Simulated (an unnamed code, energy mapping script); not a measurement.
## Spin model of Ba2FeMoO6 from collinear orders

Aim: the exchange couplings of Ba2FeMoO6 from the energies of a few collinear orders, and the ordering temperature that they give.

Calculated with the unnamed code; PBEsol with U = 3.6 eV on Fe d and U = 1.6 eV on Mo d, around mean field, standard search for lower states, double counting around the mean field; plane waves, collinear spin, no spin–orbit coupling.

### 1. The starting structure

The structure is cubic, space group Fm-3m (No. 225). Conventional cell: a = 8.069 Å, b = 8.069 Å, c = 8.069 Å, α = 90.00°, β = 90.00°, γ = 90.00°. Nearest to Ba lie 12 O at 2.85 Å. Nearest to Fe lie 6 O at 2.07 Å. Nearest to Mo lie 6 O at 1.96 Å. Nearest to O lie 1 Mo at 1.96 Å and 1 Fe at 2.07 Å and 4 Ba at 2.85 Å. Farther neighbours and most contacts between anions are not listed.

A Hubbard U penalises fractional filling of the shell. It raises the cost of virtual hops to the neighbours, so couplings that rest on such hops usually weaken. Double counting around the mean field suits weakly correlated, itinerant shells better than the localised limit. Settings are also changed on purpose: standard search for lower states, double counting around the mean field.

### 2. Probe run

One run in the crystal's own cell, under PBE with U = 4.05 eV on Fe d and U = 1.8 eV on Mo d, shows which elements keep a moment. Transition or f elements with 0.3 μB or more enter the spin model; moments induced on other atoms do not.

input.yaml

```yaml
crystal:
  lattice:
    - [0.0, 4.0345, 4.0345]
    - [4.0345, 0.0, 4.0345]
    - [4.0345, 4.0345, 0.0]
  atoms:
    - { symbol: Ba, position: [0.25, 0.25, 0.25] }
    - { symbol: Ba, position: [0.75, 0.75, 0.75] }
    - { symbol: Fe, position: [0.5, 0.5, 0.5], spin: 4.0 }
    - { symbol: Mo, position: [0.0, 0.0, 0.0], spin: 2.0 }
    - { symbol: O, position: [0.7568, 0.2432, 0.2432] }
    - { symbol: O, position: [0.2432, 0.7568, 0.2432] }
    - { symbol: O, position: [0.2432, 0.7568, 0.7568] }
    - { symbol: O, position: [0.7568, 0.2432, 0.7568] }
    - { symbol: O, position: [0.2432, 0.2432, 0.7568] }
    - { symbol: O, position: [0.7568, 0.7568, 0.2432] }
magnetization:
  spin_polarized: true
kpoints:
  mp_grid: { grid: [6, 6, 6] }
hamiltonian:
  xc: pbe
  hubbard:
    sites:
      - { species: Fe, l: d, u_eff: 4.05 }
      - { species: Mo, l: d, u_eff: 1.8 }
scf:
  occupations: { method: fermi_dirac, width: 0.05 }
output:
  eigenvalues: true
```

Command:

```bash
$ dft run input.yaml --threads 4 --pin off --max-ram 9216MiB --backend cpu --events-out ev --progress --plain --runs-dir out
```

Numbers of over 12 decimals in the logs are rounded to 6 here.

What it wrote:

```text
Ba: projections on atomic orbitals take those of the free atom [Kr 4d10] 5s2 5p6 6s2, of charge +0.00 (hamiltonian.pseudopotentials.projection_atoms); the dataset's partial waves leave at most 9.7e-6 of an orbital's norm unspanned inside its sphere
Fe: projections on atomic orbitals take those of the free atom [Ne] 3s2 3p6 3d6 4s2, of charge +0.00 (hamiltonian.pseudopotentials.projection_atoms); the dataset's partial waves leave at most 1.1e-6 of an orbital's norm unspanned inside its sphere
Mo: projections on atomic orbitals take those of the free atom [Ar 3d10] 4s2 4p6 4d5 5s1, of charge +0.00 (hamiltonian.pseudopotentials.projection_atoms); the dataset's partial waves leave at most 6.0e-6 of an orbital's norm unspanned inside its sphere
O: projections on atomic orbitals take those of the free atom [He] 2s2 2p4, of charge +0.00 (hamiltonian.pseudopotentials.projection_atoms); the dataset's partial waves leave at most 1.9e-8 of an orbital's norm unspanned inside its sphere
Engine: dft, aarch64-unknown-linux-gnu
Pseudopotentials: kind: paw
Pseudopotential: Ba, paw, valence charge 10, recommended cutoff 420 eV (normal), Ba.paw
Pseudopotential: Fe, paw, valence charge 16, recommended cutoff 420 eV (normal), Fe.paw
Pseudopotential: Mo, paw, valence charge 14, recommended cutoff 420 eV (normal), Mo.paw
Pseudopotential: O, paw, valence charge 6, recommended cutoff 420 eV (normal), O.paw
Functional definition: PBE
  parameter kappa = 0.804
  parameter beta = 0.066725
  exchange = pbe_x(kappa = kappa, mu = beta*pi^2/3)
  correlation = pbe_c(beta = beta)
Crystal: 10 atoms, lattice volume = 131.341 Å³
Basis set: ecut = 420 eV, 2637 PW (Γ)
Bands: 56, of which v1, the nominal top of the filled ones, is band 43 counted from 1 (42 counted from 0)
Symmetry: 48 space group operations
Space group: Fm-3m (ITA 225), of the structure as read, at distance tolerance 5.1e-5 Å
Magnetic group: BNS 225.116 (UNI 1618), of the structure as read, at distance tolerance 5.1e-5 Å
k-points: 16 of 216
Non-local potential: Ba, projectors of the file, l = 0: 3, l = 1: 2, l = 2: 2, l = 3: 2
Non-local potential: Fe, projectors of the file, l = 0: 3, l = 1: 2, l = 2: 3, l = 3: 1
Non-local potential: Mo, projectors of the file, l = 0: 3, l = 1: 2, l = 2: 2, l = 3: 1
Non-local potential: O, projectors of the file, l = 0: 2, l = 1: 2, l = 2: 1
PAW form: soft (Blöchl's): semilocal exchange-correlation on the pseudo side does not see the compensation charge
PAW one-centre angular grid: Ba, 194 points (default); XC on 64 Gauss nodes
PAW one-centre angular grid: Fe, 590 points (default); XC on 64 Gauss nodes
PAW one-centre angular grid: Mo, 590 points (default); XC on 64 Gauss nodes
[...]
spin=Collinear: Resta preconditioning applied to the charge; magnetization (m = ρ↑ − ρ↓) channel mixes plain (no charge-response kernel on spin).
[...]
SCF 4 converged in 3 iterations: F = -24744.471201 eV  dr2 = 1.61e-9
Symmetry: 4 space group operations
k-points: 68 of 216
[...]
spin=Collinear: Resta preconditioning applied to the charge; magnetization (m = ρ↑ − ρ↓) channel mixes plain (no charge-response kernel on spin).
[...]
an SCF along what the orbitals of the run's state read of its open shells (or to have them read: on a GPU, or by another smearing), with 44 of the crystal's symmetry operations given up (68 k-points in place of 16), reached no lower state that the run goes on to. This is no proof of a minimum
Starting moments: Σ|m| = 9 μB on 2 of 10 sites
[...]
spin=Collinear: Kerker preconditioning applied to the charge; magnetization (m = ρ↑ − ρ↓) channel mixes plain (no charge-response kernel on spin).
[...]
SCF 5 converged in 22 iterations: F = -24744.222858 eV  dr2 = 1.91e-8
SCF converged after 3 iterations
Magnetization: 4.0000 μB (45.0000 up, 41.0000 down)
Absolute magnetization: 4.1219 μB (∫|ρ↑−ρ↓|, with the PAW one-centre terms)
Spin contamination: 0.0523 ħ² per cell (⟨S²⟩ above its minimum at these occupations)
Per-site moments (μB) at R_I (Å): [(-0.00135139, 1.177007), (-0.00135139, 1.177007), (3.445740, 0.854749), (0.000881926, 0.809482), (0.039914, 0.809482), (0.035030, 0.809482), (0.039914, 0.809482), (0.035030, 0.809482), (0.039914, 0.809482), (0.039914, 0.809482)]
Free energy (F): -24744.471201 eV
Harris-Foulkes:  -24744.471201 eV  (|F-HF|=1.24e-10)
Internal energy: -24744.470510 eV  (E = F + TS)
E sigma→0 (E₀):  -24744.470855 eV
Entropy (-TS):   -0.000691 eV (-0.069 meV/atom)
Fermi energy:    12.296387 eV
--- Per-component energies (eV) ---
  E_band       = -415.978540
  E_kinetic    = 2170.547116
  E_local      = -6610.855456  (includes V_loc(G=0)·N_el)
  E_nonlocal   = 771.453852
  E_hartree    = 2606.046043
  E_xc         = -1081.501193
  E_vxc        = -1218.623424  (∫ρ·V_xc dr)
  E_hubbard    = 3.087104  (on-site DFT+U / exact-exchange correction)
  E_vhub       = -10.093664  (the Hubbard potential's part of the band-sum identity)
  E_paw        = -15969.376364  (= ΣΔE_a)
  E_vpaw       = -730.515614  (= ΣTr[D̂ρ^β])
  E_aug_tail   = 0.015158  (compensation charges beyond the density's cutoff)
  E_ewald      = -6633.886770
  E_smearing   = -0.000691  (= −TS)
  E_closure    = -0.000000  (closes the sum)
  Σ components = -24744.471201   (vs F -24744.471201, Δ=0.00e0)
--- Band table (eV; the first three rows and the last of 92) ---
  k-point 0 ↑: bands = [... 39 lower, 10.1976, 10.2063, 10.2257, 10.4380, 10.4818, 10.4916, 13.1797, 13.2143, ... 9 higher]
  k-point 1 ↑: bands = [... 39 lower, 9.9728, 10.2720, 10.3172, 10.3928, 10.6033, 10.7107, 13.1773, 13.2257, ... 9 higher]
  k-point 2 ↑: bands = [... 39 lower, 9.9585, 9.9670, 10.0066, 10.1893, 11.1909, 11.3441, 13.1379, 13.2167, ... 9 higher]
  k-point 45 ↓: bands = [... 39 lower, 10.4588, 12.1603, 12.3877, 13.5571, 13.6018, 15.1300, 15.3481, 15.4827, ... 9 higher]
Occupation matrices written to <dir>
```

Elapsed: 3.8 min, on 4 threads of Arm Neoverse V2, shared host; peak memory 2.8 GiB; 15 min of CPU time.

Spin moment in the sphere by atom:

| atom | spin moment in the sphere (μB) |
| --- | --- |
| Ba1 | 0.00 |
| Ba2 | 0.00 |
| Fe3 | 3.45 |
| Mo4 | 0.00 |
| O5 | 0.04 |
| O6 | 0.04 |
| O7 | 0.04 |
| O8 | 0.04 |
| O9 | 0.04 |
| O10 | 0.04 |

The run ends ferromagnetic; Fe carries the moments.

### 3. Run 1 (parallel; cell A, 20 atoms)

Each cell gets its own parallel run on the same mesh, so that most of the mesh error cancels in the differences.

input.yaml

```yaml
crystal:
  lattice:
    - [0.0, -4.0345, -4.0345]
    - [-4.0345, 0.0, -4.0345]
    - [4.0345, 4.0345, -8.069]
  atoms:
    - { symbol: Ba, position: [0.125, 0.125, 0.625] }
    - { symbol: Ba, position: [0.625, 0.625, 0.125] }
    - { symbol: Ba, position: [0.375, 0.375, 0.875] }
    - { symbol: Ba, position: [0.875, 0.875, 0.375] }
    - { symbol: Fe, position: [0.75, 0.75, 0.75], spin: 4.0 }
    - { symbol: Fe, position: [0.25, 0.25, 0.25], spin: 4.0 }
    - { symbol: Mo, position: [0.5, 0.5, 0.5] }
    - { symbol: Mo, position: [0.0, 0.0, 0.0] }
    - { symbol: O, position: [0.6216, 0.1352, 0.6216] }
    - { symbol: O, position: [0.1216, 0.6352, 0.1216] }
    - { symbol: O, position: [0.1352, 0.6216, 0.6216] }
    - { symbol: O, position: [0.6352, 0.1216, 0.1216] }
    - { symbol: O, position: [0.8784, 0.3648, 0.8784] }
    - { symbol: O, position: [0.3784, 0.8648, 0.3784] }
    - { symbol: O, position: [0.3648, 0.8784, 0.8784] }
    - { symbol: O, position: [0.8648, 0.3784, 0.3784] }
    - { symbol: O, position: [0.8784, 0.8784, 0.8784] }
    - { symbol: O, position: [0.3784, 0.3784, 0.3784] }
    - { symbol: O, position: [0.6216, 0.6216, 0.6216] }
    - { symbol: O, position: [0.1216, 0.1216, 0.1216] }
magnetization:
  spin_polarized: true
kpoints:
  mp_grid: { grid: [5, 5, 5] }
hamiltonian:
  xc: pbesol
  hubbard:
    sites:
      - { species: Fe, l: d, u_eff: 3.6 }
      - { species: Mo, l: d, u_eff: 1.6 }
    double_counting: amf
scf:
  occupations: { method: fermi_dirac, width: 0.05 }
  lower_state_search: standard
output:
  eigenvalues: true
```

What it wrote:

```text
Ba: projections on atomic orbitals take those of the free atom [Kr 4d10] 5s2 5p6 6s2, of charge +0.00 (hamiltonian.pseudopotentials.projection_atoms); the dataset's partial waves leave at most 9.7e-6 of an orbital's norm unspanned inside its sphere
Fe: projections on atomic orbitals take those of the free atom [Ne] 3s2 3p6 3d6 4s2, of charge +0.00 (hamiltonian.pseudopotentials.projection_atoms); the dataset's partial waves leave at most 1.1e-6 of an orbital's norm unspanned inside its sphere
Mo: projections on atomic orbitals take those of the free atom [Ar 3d10] 4s2 4p6 4d5 5s1, of charge +0.00 (hamiltonian.pseudopotentials.projection_atoms); the dataset's partial waves leave at most 6.0e-6 of an orbital's norm unspanned inside its sphere
O: projections on atomic orbitals take those of the free atom [He] 2s2 2p4, of charge +0.00 (hamiltonian.pseudopotentials.projection_atoms); the dataset's partial waves leave at most 1.9e-8 of an orbital's norm unspanned inside its sphere
Engine: dft, aarch64-unknown-linux-gnu
Pseudopotentials: kind: paw
Pseudopotential: Ba, paw, valence charge 10, recommended cutoff 420 eV (normal), Ba.paw
Pseudopotential: Fe, paw, valence charge 16, recommended cutoff 420 eV (normal), Fe.paw
Pseudopotential: Mo, paw, valence charge 14, recommended cutoff 420 eV (normal), Mo.paw
Pseudopotential: O, paw, valence charge 6, recommended cutoff 420 eV (normal), O.paw
Functional definition: PBEsol
  exchange = pbesol_x
  correlation = pbesol_c
Crystal: 20 atoms, lattice volume = 262.681 Å³
Basis set: ecut = 420 eV, 5173 PW (Γ)
Bands: 110, of which v1, the nominal top of the filled ones, is band 86 counted from 1 (85 counted from 0)
Symmetry: 24 space group operations
Space group: Fm-3m (ITA 225), of the structure as read, at distance tolerance 6.4e-5 Å
Magnetic group: BNS 225.116 (UNI 1618), of the structure as read, at distance tolerance 6.4e-5 Å
k-points: 19 of 125
Non-local potential: Ba, projectors of the file, l = 0: 3, l = 1: 2, l = 2: 2, l = 3: 2
Non-local potential: Fe, projectors of the file, l = 0: 3, l = 1: 2, l = 2: 3, l = 3: 1
Non-local potential: Mo, projectors of the file, l = 0: 3, l = 1: 2, l = 2: 2, l = 3: 1
Non-local potential: O, projectors of the file, l = 0: 2, l = 1: 2, l = 2: 1
PAW form: soft (Blöchl's): semilocal exchange-correlation on the pseudo side does not see the compensation charge
PAW frozen core: Ba, regenerated for the run's functional, and the local potential with it (the file was generated under x = pbe(κ = 0.804, μ = 0.219515), c = pbe(β = 0.066725))
PAW frozen core: Fe, regenerated for the run's functional, and the local potential with it (the file was generated under x = pbe(κ = 0.804, μ = 0.219515), c = pbe(β = 0.066725))
[...]
point 4 (+, 2.6e-2 eV away): F - F(close) = -4.691e-3 eV
  point 5 (+, 1.0e-1 eV away): F - F(close) = -5.207e-3 eV
  point 6 (+, 4.1e-1 eV away): F - F(close) = +9.003e-2 eV
  point 7 (-, 6.4e-3 eV away): F - F(close) = -2.274e-3 eV
  point 8 (-, 2.6e-2 eV away): F - F(close) = -9.626e-3 eV
  point 9 (-, 1.0e-1 eV away): F - F(close) = -3.027e-2 eV
  point 10 (-, 4.1e-1 eV away): F - F(close) = +7.494e-2 eV
[...]
Starting moments: Σ|m| = 8 μB on 2 of 20 sites; this step starts from the density that it was given
[...]
spin=Collinear: Kerker preconditioning applied to the charge; magnetization (m = ρ↑ − ρ↓) channel mixes plain (no charge-response kernel on spin).
[...]
spin=Collinear: Kerker preconditioning applied to the charge; magnetization (m = ρ↑ − ρ↓) channel mixes plain (no charge-response kernel on spin).
[...]
SCF 2 converged in 8 iterations: F = -48890.826567 eV  dr2 = 2.48e-9
The result is that of the SCF that stage 1 started: 0.63 eV lower in free energy than the state whose close was followed first; 37 iterations were spent on what was left
[...]
spin=Collinear: Kerker preconditioning applied to the charge; magnetization (m = ρ↑ − ρ↓) channel mixes plain (no charge-response kernel on spin).
[...]
SCF 3 converged in 6 iterations: F = -48890.826567 eV  dr2 = 1.28e-8
an SCF from another whole filling of 2 corrected shells (4 electrons), with the run's symmetry operations kept, reached no lower state that the run goes on to. This is no proof of a minimum. Whole fillings of corrected shells: 1 of 1 tried, 0 with no close
Symmetry: 12 space group operations
Starting moments: Σ|m| = 6.42 μB on 2 of 20 sites
[...]
spin=Collinear: Kerker preconditioning applied to the charge; magnetization (m = ρ↑ − ρ↓) channel mixes plain (no charge-response kernel on spin).
[...]
spin-set hold released at iteration 6 (site moments contracting): the magnetisation degrees of freedom join the quasi-Newton model from the next iteration; the mixer history was flushed
[...]
SCF 4 converged in 20 iterations: F = -48890.145591 eV  dr2 = 1.37e-9
an SCF from antiferromagnetic starting moments (0.00, 0.00, 0.00, 0.00, 3.21, -3.21, 0.00, 0.00, 0.00, 0.00, 0.00, 0.00, 0.00, 0.00, 0.00, 0.00, 0.00, 0.00, 0.00, 0.00 Bohr magnetons, atom by atom) closed no lower than the state that the run had reached (+680.98 meV in free energy), which stands; the SCF set out from the atoms and, under a Hubbard term, can stand on another filling of the shells than the run's state, so that by this SCF it is not known whether that order lies lower
Symmetry: 8 space group operations
k-points: 39 of 125
[...]
spin=Collinear: Kerker preconditioning applied to the charge; magnetization (m = ρ↑ − ρ↓) channel mixes plain (no charge-response kernel on spin).
[...]
SCF 5 converged in 7 iterations: F = -48890.863957 eV  dr2 = 2.99e-8
[...]
spin=Collinear: Kerker preconditioning applied to the charge; magnetization (m = ρ↑ − ρ↓) channel mixes plain (no charge-response kernel on spin).
[...]
SCF 6 converged in 2 iterations: F = -48890.863957 eV  dr2 = 1.04e-8
Symmetry: 4 space group operations
k-points: 63 of 125
[...]
spin=Collinear: Kerker preconditioning applied to the charge; magnetization (m = ρ↑ − ρ↓) channel mixes plain (no charge-response kernel on spin).
```

The job ended after 14 min (4 threads; peak memory 5.9 GiB).

The run was stopped unfinished when the time set aside for it ran out, so what it printed is not taken as a result.

[end of part 1 of 2]

[Logs and program files are shortened in this print: banners, set-up blocks, solver, clock and traceback lines can be left out without a mark of their own.]

[Logs are printed without paths, hosts, clocks, repeated set-up lines and the standing remarks that a program may print on its own settings, such as how far it seeks lower states.]

[Hosts, paths, dates, database ids (printed as entryN), source tags and the programs' standing remarks are cut or masked in the printed files.]

[Where a cell is said to come from a database of computed structures, the database is the Materials Project.]
